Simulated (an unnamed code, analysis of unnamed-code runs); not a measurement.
# Charge state +1 of N_C in C (Fd-3m), part 2 of 2

One charge state (+1) of a substitutional impurity in C (Fd-3m), run in a cell of 216 host atoms with 1 C taken out and 1 N put in.

unnamed code; plane-wave PAW DFT, LDA; relaxation and single points of a defect supercell at fixed charge in a uniform background.

So far: Set-up; Relaxation, LDA.

## (3) Levels and charges at this geometry

Level of this step: plane-wave PAW DFT, LDA; single point of a charged defect supercell on the structure relaxed with LDA (unnamed code).

This run also reports how far each state near the gap is spread.

Contents of qp1.point/input.yaml:

```yaml
crystal:
  checkpoint: "../qp1.relax_smeared.run"
  host: checkpoint
total_charge: 1
basis:
  ecutwfc: 420
  xc_grid: 2
hamiltonian:
  xc: lda
kpoints:
  mp_grid: { grid: [1, 1, 1] }
scf:
  occupations: { method: fermi_dirac, width: 0.01 }
  max_iter: 60
output:
  forces: true
  eigenvalues: true
  charged_corrections:
    epsilon: 5.87
    static_epsilon: 5.87
    defect_position: [0.416667, 0.416667, 0.416667]
  eigenstates: { localisation: true }
  populations: true
  band_densities: [{ bands: [v1, v1] }, { bands: [c1, c1] }]
  write_density: true
  write_potential: true
  volumetric_format: npy
  elf: true
checkpoint:
  write: "../qp1.point.run"
  compress: false
  write_wavefunctions: false
  write_every: 100000
```

Command:

```console
$ dft run input.yaml --threads 4 --pin off --max-ram 18841MiB --backend cpu --events-out ev --progress --plain --runs-dir out
```

Numbers of over 12 decimals in the logs are rounded to 6 here.

What it wrote:

```text
[...]
Warning: the atoms were moved onto the symmetric positions of the space group found under crystal.symmetry.tolerance 1.0e-5 (fractional; [...]
crystal.checkpoint: the structure is that of <dir>, a `relax` run, at its step 6: its result, under lda at a charge of 1 e; 216 atoms read, 0 with a starting moment; no density is read with it (checkpoint.read); crystal.structure_sha256 for this input is
[...]
Crystal: 216 atoms, lattice volume = 1189.395 Å³
Basis set: ecut = 420 eV, 23127 PW (Γ), exchange–correlation on 144×144×144 points (8 copies of the dense FFT grid, shifted against one another)
Bands: 648, of which v1, the nominal top of the filled ones, is band 432 counted from 1 (431 counted from 0)
Symmetry: 24 space group operations
[...]
k-points: 1
[...]
SCF iter   1: F=—  HF=-52628.745882 eV  |F-HF|=—  |Δ(HF+E_count)|=         —  Δρ=7.51e-3  dr2=3.74e-1  ethr=1.77e-3  ⟨swp⟩=5.0  Hψ=2648  notcnv=0  defer=88
[...]
SCF iter   7: F=-52628.645136 eV  HF=-52628.645136 eV  |F-HF|=4.72e-9  |Δ(HF+E_count)|=   5.99e-8  Δρ=2.16e-6  dr2=2.31e-8  ethr=1.16e-11  ⟨swp⟩=18.0  Hψ=5224  notcnv=0
SCF 1 converged in 7 iterations: F = -52628.645136 eV  dr2 = 2.31e-8
[...]
SCF converged after 7 iterations
Free energy (F): -52628.645136 eV
[...]
Internal energy: -52628.645136 eV  (E = F + TS)
E sigma→0 (E₀):  -52628.645136 eV
Fermi energy:    15.442993 eV
[...]
--- Forces (eV/Å), atoms counted from 1 ---
  atom   1  C     -0.00009736    -0.00009736    -0.00009736
  atom   2  C     -0.00006835    -0.00006177    -0.00006177
  [... 13 atoms left out ...]
  atom  16  C     -0.00011925    -0.00011925    -0.00005998
  [... 14 atoms left out ...]
  atom  31  C     -0.00011925    -0.00005998    -0.00011925
  [... 7 atoms left out ...]
  atom  39  C     -0.00011925     0.00005998     0.00011925
  [... 38 atoms left out ...]
  atom  78  C     -0.00005998    -0.00011925    -0.00011925
  [... 7 atoms left out ...]
  atom  86  C      0.00005998    -0.00011925     0.00011925
  [... 18 atoms left out ...]
  atom 105  C      0.00136569     0.00136569     0.00136569
  atom 106  C      0.00136569    -0.00136569    -0.00136569
  atom 107  C     -0.00136569     0.00136569    -0.00136569
  atom 108  C     -0.00136569    -0.00136569     0.00136569
  atom 109  N     -0.00000000    -0.00000000    -0.00000000
  [... 107 atoms left out ...]
  max |Σ_I F_I| component: 8.33e-19 eV/Å
--- Charged-cell corrections in eV (Makov–Payne, q = +1.000 e, ε = 5.870) ---
[...]
E_corr1          = +0.328458  (monopole, q²α_M/2εL)
[...]
--- Band table (eV) ---
[...]
--- Löwdin populations: 216 sites ---
  site symbol       q [e]
     0      C      3.9837
     1      C      3.9835
  [... 13 atoms left out ...]
    15      C      3.9891
  [... 14 atoms left out ...]
    30      C      3.9891
  [... 7 atoms left out ...]
    38      C      3.9891
  [... 38 atoms left out ...]
    77      C      3.9891
  [... 7 atoms left out ...]
    85      C      3.9891
  [... 18 atoms left out ...]
   104      C      3.8983
   105      C      3.8983
   106      C      3.8983
   107      C      3.8983
   108      N      4.9329
  [... 107 atoms left out ...]
  spilling = 0.003227 (of n_electrons = 864.000000)
--- Band densities, each state counted as filled ---
  window                                       electrons  max residual (eV)  cut levels
  bands: [v1, v1]                               2.000000             1.1e-9           1
  bands: [c1, c1]                               2.000000             1.3e-4           0
```

The job ended after 33 s (4 threads of Arm Neoverse V2, shared host; peak memory 2 GiB).

Reading the cycles: dr2 is the Hartree energy of the density residual (eV), the measure of convergence; HF is the Harris–Foulkes estimate of the energy, which meets the free energy F at convergence.

From eigenstates.tsv, first k-point; energies on the run's zero. The participation number counts the atoms that a state is spread over, of 216; bands count from 0.

| spin | band | energy (eV) | occupation | participation | largest share on | share |
| --- | --- | --- | --- | --- | --- | --- |
| both | 426 | 12.238 | 2.00 | 147.2 | C142 | 0.02 |
| both | 427 | 12.238 | 2.00 | 147.1 | C142 | 0.02 |
| both | 428 | 12.246 | 2.00 | 138.3 | C13 | 0.01 |
| both | 429 | 13.607 | 2.00 | 212.3 | C21 | 0.01 |
| both | 430 | 13.607 | 2.00 | 212.4 | C126 | 0.01 |
| both | 431 | 13.607 | 2.00 | 212.3 | C53 | 0.01 |
| both | 432 | 17.268 | 0.00 | 46.9 | N109 | 0.08 |
| both | 433 | 17.705 | 0.00 | 128.3 | N109 | 0.04 |
| both | 434 | 17.705 | 0.00 | 128.3 | N109 | 0.04 |
| both | 435 | 17.705 | 0.00 | 128.6 | N109 | 0.04 |
| both | 436 | 17.795 | 0.00 | 192.3 | C105 | 0.01 |

Under LDA at the zone centre alone, the highest filled state is spread over 212 of 216 atoms, and the lowest empty one, 3.66 eV above it, is spread over 47 of 216 atoms.

Valence electrons by atom (Löwdin), nearest atoms first, with the excess over far atoms of the same element, which can also hold differences between inequivalent host sites (the log counts sites from 0):

| atom | distance from the centre (Å) | electrons | excess |
| --- | --- | --- | --- |
| N109 | 0.00 | 4.933 | - |
| C105 | 1.54 | 3.898 | -0.086 |
| C106 | 1.54 | 3.898 | -0.086 |
| C107 | 1.54 | 3.898 | -0.086 |
| C108 | 1.54 | 3.898 | -0.086 |
| C16 | 2.49 | 3.989 | 0.005 |
| C78 | 2.49 | 3.989 | 0.005 |
| C31 | 2.49 | 3.989 | 0.005 |

Smooth density of the highest filled band in the ac plane at fractional y = 0.417, through the centre, with atoms of C and N within 0.45 Å of it.

Ten steps, logarithmic in the rise over the least value, from '0' (0.00 × 1e-3 Å⁻³) to '9' (7.28 × 1e-3 Å⁻³), each cell a mean:
```
532246788753224678875322467887
410026899751003689985100368998
520136899752013689975201368997
544455677654444567765544556666
678875323467887532346788753234
689985100268997410036899841002
689875200368997410136899752013
567665434456766544345667655445
532335677643233577764323467887
510025899741002589874000369998
520025888641003578874101368998
544445666542223456654444556666
678775322236775322235788753234
689985100048996200036899851002
689975200147886210136899752013
566665444434553344445666655445
532235777642013567764322467887
510025898741002589974000369998
520125788742013688864101368998
554455566554444566555445556666
678875312357887521246788753224
689975100268997410036899851002
689975201368997520136899752013
566765544556766544455676655445
```
Columns run along a (10.6 Å), rows up along c (10.6 Å). Atoms in or near the plane, at fractional coordinates: C at (0.08, 0.08), C at (0.25, 0.25), C at (0.08, 0.42), C at (0.25, 0.58), C at (0.08, 0.75), C at (0.25, 0.92), C at (0.42, 0.08), C at (0.58, 0.25), N at (0.42, 0.42), C at (0.58, 0.58), C at (0.42, 0.75), C at (0.58, 0.92), C at (0.75, 0.08), C at (0.92, 0.25) and more.

Smooth density of the lowest empty band in the ac plane at fractional y = 0.417, through the centre, with atoms of C and N within 0.45 Å of it.

Ten steps, logarithmic in the rise over the least value, from '0' (0.00 Å⁻³) to '9' (0.27 Å⁻³), each cell a mean:
```
000000000001111000000000000110
001000000011111100100011001110
001000000011111000000011001110
000000000000000000000000000000
000000000000000000000000000000
000110000001111000000110001110
001200000002331000000121000000
000001100000110000011000000000
000011000000110000011000000000
000000001122322210000000000100
000000012333333332000000000000
000000023432223442100000000000
001210123325763233200121001111
001320133238996133200320001111
001310123327985133200221001111
001100123432432343100010001110
000000013443233432000000000000
000000002233333321000000000000
000010000012221100001000000110
000001100000000000011000000000
001100100001221000010010000000
001210000012221000000120000110
000000000000000000000000000000
000000000000000000000000000000
```
Columns run along a (10.6 Å), rows up along c (10.6 Å). Atoms in or near the plane, at fractional coordinates: C at (0.08, 0.08), C at (0.25, 0.25), C at (0.08, 0.42), C at (0.25, 0.58), C at (0.08, 0.75), C at (0.25, 0.92), C at (0.42, 0.08), C at (0.58, 0.25), N at (0.42, 0.42), C at (0.58, 0.58), C at (0.42, 0.75), C at (0.58, 0.92), C at (0.75, 0.08), C at (0.92, 0.25) and more.

Electrostatic potential energy in the ac plane at fractional y = 0.417, through the centre, with atoms of C and N within 0.45 Å of it. With pseudopotentials it is smooth inside the atoms' cores, unlike the true potential.

Ten even steps from '_' (-59 eV) to '@' (15 eV), each cell a mean:
```
@@@@@@@@@@@@##****%%@@@@@@@@@@@@%%++**%%@@@@@@@@@@@@##****%%
@@@@@@@@@@%%==__..##@@@@@@@@@@%%==__..**@@@@@@@@@@@@==__..**
@@@@@@@@@@@@++::--##@@@@@@@@@@@@**::--##@@@@@@@@@@@@++::--##
@@@@@@@@@@@@@@%%%%@@@@@@@@@@@@@@@@%%%%@@@@@@@@@@@@@@@@%%%%@@
@@%%****%%@@@@@@@@@@@@%%****%%@@@@@@@@@@@@%%****%%@@@@@@@@@@
%%==__..**@@@@@@@@@@%%==__..**@@@@@@@@@@%%==__..**@@@@@@@@@@
@@++::--##@@@@@@@@@@@@++::--##@@@@@@@@@@@@++::--##@@@@@@@@@@
@@@@%%%%@@@@@@@@@@@@@@@@%%%%@@@@@@@@@@@@@@@@%%%%@@@@@@@@@@@@
@@@@@@@@@@@@##****%%@@@@@@@@@@@@%%++**%%@@@@@@@@@@@@##****%%
@@@@@@@@@@%%==__..**@@@@@@@@@@%%==__..**@@@@@@@@@@@@==__..**
@@@@@@@@@@@@++::--##@@@@@@@@@@%%++..--##@@@@@@@@@@@@++::--##
@@@@@@@@@@@@%%%%%%@@@@@@@@@@@@@@%%%%%%@@@@@@@@@@@@@@@@%%%%@@
@@##****%%@@@@@@@@@@@@##++**%%@@@@@@@@@@@@##++**%%@@@@@@@@@@
%%==__..**@@@@@@@@@@%%==__..**@@@@@@@@@@%%==__..**@@@@@@@@@@
@@++::--##@@@@@@@@@@%%++..--##@@@@@@@@@@@@++::--##@@@@@@@@@@
@@@@%%%%@@@@@@@@@@@@@@%%%%%%@@@@@@@@@@@@@@@@%%%%@@@@@@@@@@@@
@@@@@@@@@@@@##++**%%@@@@@@@@@@@@##++**%%@@@@@@@@@@@@##****%%
@@@@@@@@@@%%==__..**@@@@@@@@@@%%==__..**@@@@@@@@@@@@==__..**
@@@@@@@@@@@@++::--##@@@@@@@@@@@@++..--##@@@@@@@@@@@@++::--##
@@@@@@@@@@@@@@%%%%@@@@@@@@@@@@@@@@%%%%@@@@@@@@@@@@@@@@%%%%@@
@@##++**%%@@@@@@@@@@@@##++**%%@@@@@@@@@@@@##++**%%@@@@@@@@@@
%%==__..##@@@@@@@@@@%%==__..**@@@@@@@@@@%%==__..**@@@@@@@@@@
@@++::--##@@@@@@@@@@@@++::--##@@@@@@@@@@@@++::--##@@@@@@@@@@
@@@@%%%%@@@@@@@@@@@@@@@@%%%%@@@@@@@@@@@@@@@@%%%%@@@@@@@@@@@@
```
Columns run along a (10.6 Å; values clipped at the 3rd and 97th percentile), rows up along c (10.6 Å). Atoms in or near the plane, at fractional coordinates: C at (0.08, 0.08), C at (0.25, 0.25), C at (0.08, 0.42), C at (0.25, 0.58), C at (0.08, 0.75), C at (0.25, 0.92), C at (0.42, 0.08), C at (0.58, 0.25), N at (0.42, 0.42), C at (0.58, 0.58), C at (0.42, 0.75), C at (0.58, 0.92), C at (0.75, 0.08), C at (0.92, 0.25) and more.

From the caveats of place-levels on the LDA run of this state at the zone centre alone, each cut to its opening words:

- charge +1: it parts from the run at its places by a charge that spreads by about 2.3 Å along one vector (1.8 Å or more is wide), by its potential at epsilon 5.87, taken [...]
- charge +1: its only k-point is the zone centre, where a defect's energies can be off by tenths of an eV or more

## (4) Summary of results

| Item | Value |
| --- | --- |
| charge | +1 |
| total moment | none, the run has no spin polarisation |
| energy gained in the first finished relaxation of this state as set up | 12.76 eV, from the randomly displaced start |
| largest displacement from the ideal sites | 0.01 Å |
| neighbours of N109 | C 1.54, C 1.54, C 1.54, C 1.54, C 2.49, C 2.49, C 2.49, C 2.49, C 2.49, C 2.49, C 2.49, C 2.49, C 2.49, C 2.49 Å |
| move of N109 off its site | 0.00 Å |
| highest filled state at the first k-point | spread over 212 of 216 atoms |
| lowest empty state at the first k-point | 3.66 eV above it, spread over 47 of 216 atoms |

At charge +1 the cell relaxes by 12.76 eV from its start (a figure that depends in part on that start) in its first finished relaxation; after the last one (LDA) atoms stand up to 0.01 Å from the ideal sites; at the first k-point the highest filled state is spread over 212 of 216 atoms and the lowest empty one lies 3.66 eV above it. place-levels (LDA) holds charge +1 at 0 μB, and puts (+1/0) at 2.85 eV above the valence top, with a gap of 4.17 eV. The energy fell by 12.764 eV from the randomly displaced start; against the sites as typed, C107 ends farthest off, by 0.01 Å, once the mean shift is taken out. Against a neutral run at the same places, place-levels reads the difference in charge as wide (2.27 Å where it is widest against the cell, wide from 1.84 Å); the carrier so read can be that of either run. Keep in mind: LDA makes the gap too small and tends to spread out bound carriers.

[Logs are printed without paths, hosts, clocks, repeated set-up lines and the standing remarks that a program may print on its own settings, such as how far it seeks lower states.]

[Hosts, paths, dates, database ids (printed as entryN), source tags and the programs' standing remarks are cut or masked in the printed files.]

[A defect's name tells the site on which it was built; relaxed atoms can leave that site.]

[For some hosts the program warned that the k-mesh of the response run may be too coarse for force constants and the static dielectric constant; such warnings are not shown here.]
